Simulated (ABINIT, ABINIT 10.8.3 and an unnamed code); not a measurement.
# Do two plane-wave codes agree on CdBr2 (P6_3mc)?

Aim: repeat a many-body step on CdBr2 (P6_3mc) in a second program.

Method: LDA and many-body steps on it, plane waves, in ABINIT 10.8.3 and the unnamed code.

Report form: the programs' logs are mostly left out.

The database entry behind the starting cell has ideal inner coordinates that were not refined, so it need not match the best structure at ambient conditions.

### 1. The structure

Symmetry: P6_3mc, No. 186, hexagonal system. The conventional cell has a = 3.985 Å, b = 3.985 Å, c = 12.561 Å, α = 90.00°, β = 90.00°, γ = 120.00°. Cd has 6 Br at 2.79 Å nearest. Nearest to Br lie 3 Cd at 2.79 Å. Nearest to Br lie 3 Cd at 2.79 Å. Farther neighbours and most contacts between anions are not listed.

The cell and positions come from the Crystallography Open Database and are kept as given unless a step says otherwise.

### 2. Empty states on the mesh, 3×3×1 mesh, 477 bands

This step: ABINIT 10.8.3; DFT, LDA, plane waves, norm-conserving pseudopotentials.

The sums over transitions need many empty states on a uniform mesh; this step solves for them.

File run.abi:

```
acell 3*1.0 Angstrom
rprim 
  3.985000000011 -0.000000000003 0.000000000000
  -1.992500000003 3.451111234092 0.000000000000
  0.000000000000 0.000000000000 12.561000000000
ntypat 2
znucl 48 35
natom 6
typat 1 1 2 2 2 2
xred 
  0.333333333333 0.666666666667 0.375000000000
  0.666666666667 0.333333333333 0.875000000000
  0.333333333333 0.666666666667 0.000000000000
  0.666666666667 0.333333333333 0.500000000000
  0.000000000000 0.000000000000 0.250000000000
  0.000000000000 0.000000000000 0.750000000000
pp_dirpath "pseudos"
pseudos "Cd.upf, Br.upf"
ecut 47
ngkpt 3 3 1
nshiftk 1
shiftk 0 0 0
kptopt 1
chksymbreak 0
iscf -2
irdden 1
istwfk *1
nband 477
nbdbuf 42
tolwfr 1e-09
nstep 60
prtvol 0
indata_prefix "in"
outdata_prefix "out"
tmpdata_prefix "tmp"
```

Command:

```bash
$ OMP_NUM_THREADS=1 mpirun -n 3 abinit run.abi > log
```

This step gave:

```
gap                                                           : 2.527 eV
k of the valence top                                          : 0, 0, 0
k of the conduction bottom                                    : 0, 0, 0
least direct gap                                              : 2.527 eV
k points computed                                             : 3
lowest point of the top converged band, above the valence top : 96.0176 eV
```

On this mesh the gap is 2.527 eV.

The density comes from a self-consistent run that is not shown.

### 3. Screening, 3×3×1 mesh, 197 bands, screening to 141.5 eV

The RPA dielectric matrix is built and inverted for each q.

This step: RPA screening on LDA, plane waves, norm-conserving pseudopotentials.

run.abi: that of step 2 with these lines changed.

```diff
@@ -24,10 +24,11 @@
 chksymbreak 0
-iscf -2
-irdden 1
 istwfk *1
-nband 477
-nbdbuf 42
-tolwfr 1e-09
-nstep 60
-prtvol 0
+occopt 1
+irdwfk 1
+optdriver 3
+nband 197
+ecuteps 5.2
+inclvkb 2
+awtr 1
+symchi 1
 indata_prefix "in"
```

Command:

```bash
$ OMP_NUM_THREADS=1 mpirun -n 4 abinit run.abi > log
```

This step gave:

| Quantity | Value |
| --- | --- |
| ε∞ with local fields, on this mesh, along the program's q direction | 5.372 |
| the same without local fields | 6.107 |
| plasma frequency | 23.30 eV |
| plane waves in the screening matrix | 649 |

Local fields lower ε∞ by 12 %. On a Γ-centred mesh this coarse the value itself is usually too large, while a short band sum pulls it down.

### 4. ABINIT, norm-conserving, Godby-Needs plasmon pole

The self-energy is evaluated for the states that the input lists, and the levels follow from it, in one-shot runs by the linearised quasiparticle equation.

This step: G0W0 on LDA, plane waves, norm-conserving pseudopotentials.

run.abi: that of step 3 with these lines changed.

```diff
@@ -27,8 +27,15 @@
 irdwfk 1
-optdriver 3
+optdriver 4
 nband 197
+gwcalctyp 0
+ecutsigx 47
+symsigma 1
+nkptgw 1
+kptgw 
+  0.0000000000 0.0000000000 0.0000000000
+bdgw 
+  33 36
 ecuteps 5.2
-inclvkb 2
-awtr 1
-symchi 1
+irdscr 1
+ppmodel 1
 indata_prefix "in"
```

This step gave:

```
G0W0 gap on the points computed              : 4.286 eV
starting gap on the mesh                     : 2.527 eV
k of the valence top                         : 0, 0, 0
k of the conduction bottom                   : 0, 0, 0
Z at the valence top                         : 0.794
Z at the conduction bottom                   : 0.823
least direct G0W0 gap on the computed points : 4.286 eV
```

The gap on the mesh goes from 2.53 eV to 4.29 eV, a correction of +1.76 eV.

### 5. Screening, 3×3×1 mesh, 197 bands, screening to 141.5 eV

This step: RPA screening on LDA, plane waves, norm-conserving pseudopotentials.

run.abi: that of step 4 with these lines changed.

```diff
@@ -27,15 +27,14 @@
 irdwfk 1
-optdriver 4
+optdriver 3
 nband 197
-gwcalctyp 0
-ecutsigx 47
-symsigma 1
-nkptgw 1
-kptgw 
-  0.0000000000 0.0000000000 0.0000000000
-bdgw 
-  33 36
 ecuteps 5.2
-irdscr 1
-ppmodel 1
+inclvkb 2
+awtr 1
+symchi 1
+gwcalctyp 2
+nfreqre 16
+freqremax 40 eV
+nfreqim 8
+spmeth 1
+nomegasf 120
 indata_prefix "in"
```

This step gave:

| Item | Value |
| --- | --- |
| ε∞ with local fields, on this mesh, along the program's q direction | 5.489 |
| the same without local fields | 6.241 |
| plasma frequency | 23.30 eV |
| plane waves in the screening matrix | 649 |

### 6. ABINIT, norm-conserving, contour deformation

This step: G0W0 on LDA, plane waves, norm-conserving pseudopotentials.

run.abi: that of step 5 with these lines changed.

```diff
@@ -27,14 +27,14 @@
 irdwfk 1
-optdriver 3
+optdriver 4
 nband 197
+gwcalctyp 2
+ecutsigx 47
+symsigma 1
+nkptgw 1
+kptgw 
+  0.0000000000 0.0000000000 0.0000000000
+bdgw 
+  33 36
 ecuteps 5.2
-inclvkb 2
-awtr 1
-symchi 1
-gwcalctyp 2
-nfreqre 16
-freqremax 40 eV
-nfreqim 8
-spmeth 1
-nomegasf 120
+irdscr 1
 indata_prefix "in"
```

Numbers from this step:

* G0W0 gap on the points computed: 4.198 eV
* starting gap on the mesh: 2.527 eV
* k of the valence top: 0, 0, 0
* k of the conduction bottom: 0, 0, 0
* Z at the valence top: 0.753
* Z at the conduction bottom: 0.803
* least direct G0W0 gap on the computed points: 4.198 eV

Against G0W0 in ABINIT (3×3×1 mesh, 197 bands, screening to 141.5 eV, Godby-Needs plasmon pole), the gap moves by −0.088 eV.

### 7. The unnamed code, norm-conserving, Godby-Needs plasmon pole

This step: unnamed code; G0W0 on LDA, plane waves, norm-conserving pseudopotentials.

G0W0 replaces the xc potential by the self-energy, built once from these orbitals. Only a window of levels is corrected, while the sums run over the empty bands that the input names.

File input.yaml:

```yaml
crystal:
  lattice:
    - [3.985, 0.0, 0.0]
    - [-1.9925, 3.4511112341, 0.0]
    - [0.0, 0.0, 12.561]
  atoms:
    - { symbol: Cd, position: [0.3333333333, 0.6666666667, 0.375] }
    - { symbol: Cd, position: [0.6666666667, 0.3333333333, 0.875] }
    - { symbol: Br, position: [0.3333333333, 0.6666666667, 0.0] }
    - { symbol: Br, position: [0.6666666667, 0.3333333333, 0.5] }
    - { symbol: Br, position: [0.0, 0.0, 0.25] }
    - { symbol: Br, position: [0.0, 0.0, 0.75] }
kpoints:
  mp_grid: { grid: [3, 3, 1] }
hamiltonian:
  xc: lda
  pseudopotentials: { kind: nc, accuracy: standard }
scf:
  occupations: { method: fixed }
gw:
  n_empty_bands: 163
  ecut_chi: 141.5
  qp_bands: [v2, c2]
  qp_kpoints: [[0.0, 0.0, 0.0]]
  screening: { model: godby_needs }
  pair_densities: pseudo
  plasmon_pole_fit_frequency: 23.2973
basis:
  ecutwfc: 1278.94
```

Command:

```bash
$ dft run input.yaml --threads 4 --pin off --max-ram 14745MiB --backend cpu --events-out ev --progress --plain --runs-dir out
```

Run time: 18 s. Hardware: 4 threads; peak memory 2.5 GiB.

Numbers from this step:

```yaml
g0w0_gap_on_the_points_computed: 4.279 eV
starting_gap_on_the_mesh: 2.506 eV
z_at_the_valence_top: 0.7911
z_at_the_conduction_bottom: 0.8227
k_of_the_valence_top: 0, 0, 0
k_of_the_conduction_bottom: 0, 0, 0
gap_by_the_linearised_equation: 4.288 eV
```

Against G0W0 in ABINIT (3×3×1 mesh, 197 bands, screening to 141.5 eV, Godby-Needs plasmon pole), the gap moves by −0.007 eV.

### 8. The unnamed code, PAW, contour deformation

This step: G0W0 on LDA, plane waves, PAW.

input.yaml: that of step 7 with these lines changed.

```diff
@@ -16,3 +16,2 @@
   xc: lda
-  pseudopotentials: { kind: nc, accuracy: standard }
 scf:
@@ -24,6 +23,2 @@
   qp_kpoints: [[0.0, 0.0, 0.0]]
-  screening: { model: godby_needs }
-  pair_densities: pseudo
-  plasmon_pole_fit_frequency: 23.2973
-basis:
-  ecutwfc: 1278.94
+  screening: { model: contour_deformation }
```

It took 8.7 s on 4 threads; peak memory 0.95 GiB; 29 s of CPU time.

Numbers from this step:

```yaml
g0w0_gap_on_the_points_computed: 4.097 eV
starting_gap_on_the_mesh: 2.508 eV
z_at_the_valence_top: 0.7606
z_at_the_conduction_bottom: 0.8036
k_of_the_valence_top: 0, 0, 0
k_of_the_conduction_bottom: 0, 0, 0
gap_by_the_linearised_equation: 4.120 eV
```

Against G0W0 in ABINIT (3×3×1 mesh, 197 bands, screening to 141.5 eV, contour deformation), the gap moves by −0.101 eV.

### 9. The unnamed code, norm-conserving, contour deformation

This step: G0W0 on LDA, plane waves, norm-conserving pseudopotentials.

input.yaml: that of step 8 with these lines changed.

```diff
@@ -16,2 +16,3 @@
   xc: lda
+  pseudopotentials: { kind: nc, accuracy: standard }
 scf:
@@ -24 +25,4 @@
   screening: { model: contour_deformation }
+  pair_densities: pseudo
+basis:
+  ecutwfc: 1278.94
```

Wall time 19 s (4 threads); peak memory 2.5 GiB; 70 s of CPU time.

Numbers from this step:

* G0W0 gap on the points computed: 4.215 eV
* starting gap on the mesh: 2.506 eV
* k of the valence top: 0, 0, 0
* k of the conduction bottom: 0, 0, 0
* gap by the linearised equation: 4.240 eV

Against G0W0 in ABINIT (3×3×1 mesh, 197 bands, screening to 141.5 eV, contour deformation), the gap moves by +0.017 eV.

### 10. The runs together

Times are wall times on the hardware named with each run, good to a factor of about two.

```csv
run,mesh,bands,screening cutoff (eV),DFT gap (eV),gap on the mesh (eV),direct (eV),ε∞ used,time
"ABINIT, norm-conserving, Godby-Needs plasmon pole",3×3×1,197,141.5,2.527,4.286,4.286,5.37,-
"ABINIT, norm-conserving, contour deformation",3×3×1,197,141.5,2.527,4.198,4.198,5.49,-
"unnamed code, norm-conserving, Godby-Needs plasmon pole",3×3×1,197,141.5,2.506,4.279,-,4.98,18 s
"unnamed code, PAW, contour deformation",3×3×1,197,141.5,2.508,4.097,-,4.99,8.7 s
"unnamed code, norm-conserving, contour deformation",3×3×1,197,141.5,2.506,4.215,-,4.98,19 s
```

### 11. Results

| Item | Value |
| --- | --- |
| ABINIT, norm-conserving, Godby-Needs plasmon pole | 4.286 eV |
| ABINIT, norm-conserving, contour deformation | 4.198 eV |
| unnamed code, norm-conserving, Godby-Needs plasmon pole | 4.279 eV |
| unnamed code, PAW, contour deformation | 4.097 eV |
| unnamed code, norm-conserving, contour deformation | 4.215 eV |
| known limits | not at the basis limit; no spin-orbit coupling; coarse k mesh |

What this shows: unnamed code, norm-conserving, Godby-Needs plasmon pole lies −0.007 eV from ABINIT, norm-conserving, Godby-Needs plasmon pole; the starts differ by −0.021 eV and the shifts by +0.013 eV. The unnamed code solves the quasiparticle equation for its root while ABINIT linearises it; linearised, the unnamed code gives 4.288 eV, +0.002 eV from ABINIT. The unnamed code, PAW, contour deformation lies −0.101 eV from ABINIT, norm-conserving, contour deformation; the starts differ by −0.019 eV and the shifts by −0.082 eV. The unnamed code solves the quasiparticle equation for its root while ABINIT linearises it; linearised, the unnamed code gives 4.120 eV, −0.078 eV from ABINIT. The unnamed code, norm-conserving, contour deformation lies +0.017 eV from ABINIT, norm-conserving, contour deformation; the starts differ by −0.021 eV and the shifts by +0.038 eV. The unnamed code solves the quasiparticle equation for its root while ABINIT linearises it; linearised, the unnamed code gives 4.240 eV, +0.042 eV from ABINIT. Rows with PAW differ in potentials and in the treatment of core-valence exchange; only pairs with norm-conserving files and the same frequency model test the programs themselves. The unnamed code builds its density on the GW mesh itself and its time holds the whole chain; ABINIT read a density from a denser mesh. Bands and cutoff are finite, so the gap is not at the basis limit. The miss can reach some tenths of an eV and take either sign; the mesh is an error of its own. In the G0W0 runs levels were corrected at 1 k point alone, so a gap called «on the mesh» is the least over those, and an edge elsewhere would be missed. The 3×3×1 mesh is coarse for this cell (its supercell is 12 Å along the shortest edge). The RPA ε∞ on it, from the LDA start, is 4.15 and 5.39; such meshes misread the long-range screening, most where the gap is narrow. The many-body steps are scalar-relativistic: spin-orbit coupling is not in them.

[Paths, hosts, dates, memory and timing lines, banners, echoed tables and standing remarks are left out of the program output.]

[Logs are printed without paths, hosts, clocks, repeated set-up lines and the standing remarks that a program may print on its own settings, such as how far it seeks lower states.]

[Runs of the session that timed out or met a known fault of the program may be left out.]

[Hosts, paths, dates, database ids (printed as entryN), source tags and the programs' standing remarks are cut or masked in the printed files.]

[G0W0 gaps are taken among the corrected bands and points alone; a level outside them can change the order at an edge.]

[Where the unnamed code stands beside ABINIT at settings called matched, ABINIT's density can come from a denser mesh and the files from another edition; pairs whose starting gaps differed by over 0.03 eV were left out, so agreement reads better than it is.]
